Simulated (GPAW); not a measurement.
Computed results, one entry a study.

```json
{"subject": "Dielectric function and optical constants of GaP", "lattice_ang": [[0.0, 2.7252, 2.7252], [2.7252, 0.0, 2.7252], [2.7252, 2.7252, 0.0]], "atoms": [["Ga", 0.0, 0.0, 0.0], ["P", 0.75, 0.75, 0.75]], "method": "DFT, PBE, plane-wave PAW (GPAW data sets), scalar-relativistic, RPA, optical limit (and 2 further levels or steps)", "program": "GPAW 26.7.0", "settings_of_one_run": "response mesh 15×15×15, line width 0.2 eV, local field cutoff 60 eV, cutoff 500 eV, RPA kernel", "cost": "3 runs, 2 min in all on 1 thread of Arm Neoverse V1, shared host (the runs of this entry)", "notes": "Excitons and phonon-assisted transitions are missing; PBE gaps are as a rule too small, which pulls the onset down and ε∞ up.", "results": {"electronic_dielectric_constant_eps_infinity_mean_over_x_y_and_z_by_symmetry_where_fewer_were_run_rpa": "9.44", "main_peak_of_im_epsilon_first_axis": "4.54 eV", "centre_of_weight_of_the_strongest_loss_peak_in_the_window_first_axis": "17.2 eV"}}
```

```json
{"subject": "BN (Qingsongite): optical spectrum from first principles", "lattice_ang": [[0.0, 1.8075, 1.8075], [1.8075, 0.0, 1.8075], [1.8075, 1.8075, 0.0]], "atoms": [["N", 0.75, 0.75, 0.75], ["B", 0.0, 0.0, 0.0]], "method": "DFT, PBE, plane-wave PAW (GPAW data sets), scalar-relativistic, RPA, optical limit (and 1 further level or step)", "program": "GPAW 26.7.0", "settings_of_one_run": "response mesh 19×19×19, line width 0.12 eV, local field cutoff 70 eV, cutoff 550 eV, RPA kernel", "cost": "2 runs, 26 s in all on 1 thread of Arm Neoverse V1, shared host (the runs of this entry)", "notes": "Excitons and phonon-assisted transitions are missing; PBE gaps are as a rule too small, which pulls the onset down and ε∞ up. Distinct maxima of Im ε, read by a parabola through the highest points, lie at 9.97 eV (7.5), 10.37 eV (7.9), 12.17 eV (15) and 13.76 eV (7.3).", "results": {"electronic_dielectric_constant_eps_infinity_mean_over_x_y_and_z_by_symmetry_where_fewer_were_run_rpa": "4.52", "main_peak_of_im_epsilon_first_axis": "12.2 eV"}}
```

```json
{"subject": "GaN: optical spectrum from first principles", "lattice_ang": [[3.18, 0.0, 0.0], [-1.59, 2.754, 0.0], [0.0, 0.0, 5.166]], "atoms": [["Ga", 0.6667, 0.3333, 0.5], ["Ga", 0.3333, 0.6667, 0.0], ["N", 0.6667, 0.3333, 0.875], ["N", 0.3333, 0.6667, 0.375]], "method": "DFT, PBE, plane-wave PAW (GPAW data sets), scalar-relativistic, RPA, optical limit (and 2 further levels or steps)", "program": "GPAW 26.7.0", "settings_of_one_run": "response mesh 15×15×8, line width 0.2 eV, local field cutoff 60 eV, cutoff 500 eV, RPA kernel", "cost": "3 runs, 5.4 min in all on 1 thread of Arm Neoverse V1, shared host (the runs of this entry)", "notes": "The database entry behind the starting cell differs from later determinations by our own check (about 0.3 % short, ideal inner coordinate). Excitons and phonon-assisted transitions are missing; PBE gaps are as a rule too small, which pulls the onset down and ε∞ up. Distinct maxima of Im ε, read by a parabola through the highest points, lie at 7.07 eV (6.6), 8.14 eV (6.9), 9.68 eV (5.1) and 11.66 eV (5.0) for E ∥ x.", "results": {"electronic_dielectric_constant_eps_infinity_mean_over_x_y_and_z_by_symmetry_where_fewer_were_run_rpa": "5.56", "main_peak_of_im_epsilon_first_axis": "8.14 eV", "centre_of_weight_of_the_strongest_loss_peak_in_the_window_first_axis": "21.5 eV"}}
```

[Machine, clock and banner lines and Python warnings are left out of the logs.]

[Logs are printed without paths, hosts, clocks, repeated set-up lines and the standing remarks that a program may print on its own settings, such as how far it seeks lower states.]

[Hosts, paths, dates, database ids (printed as entryN), source tags and the programs' standing remarks are cut or masked in the printed files.]
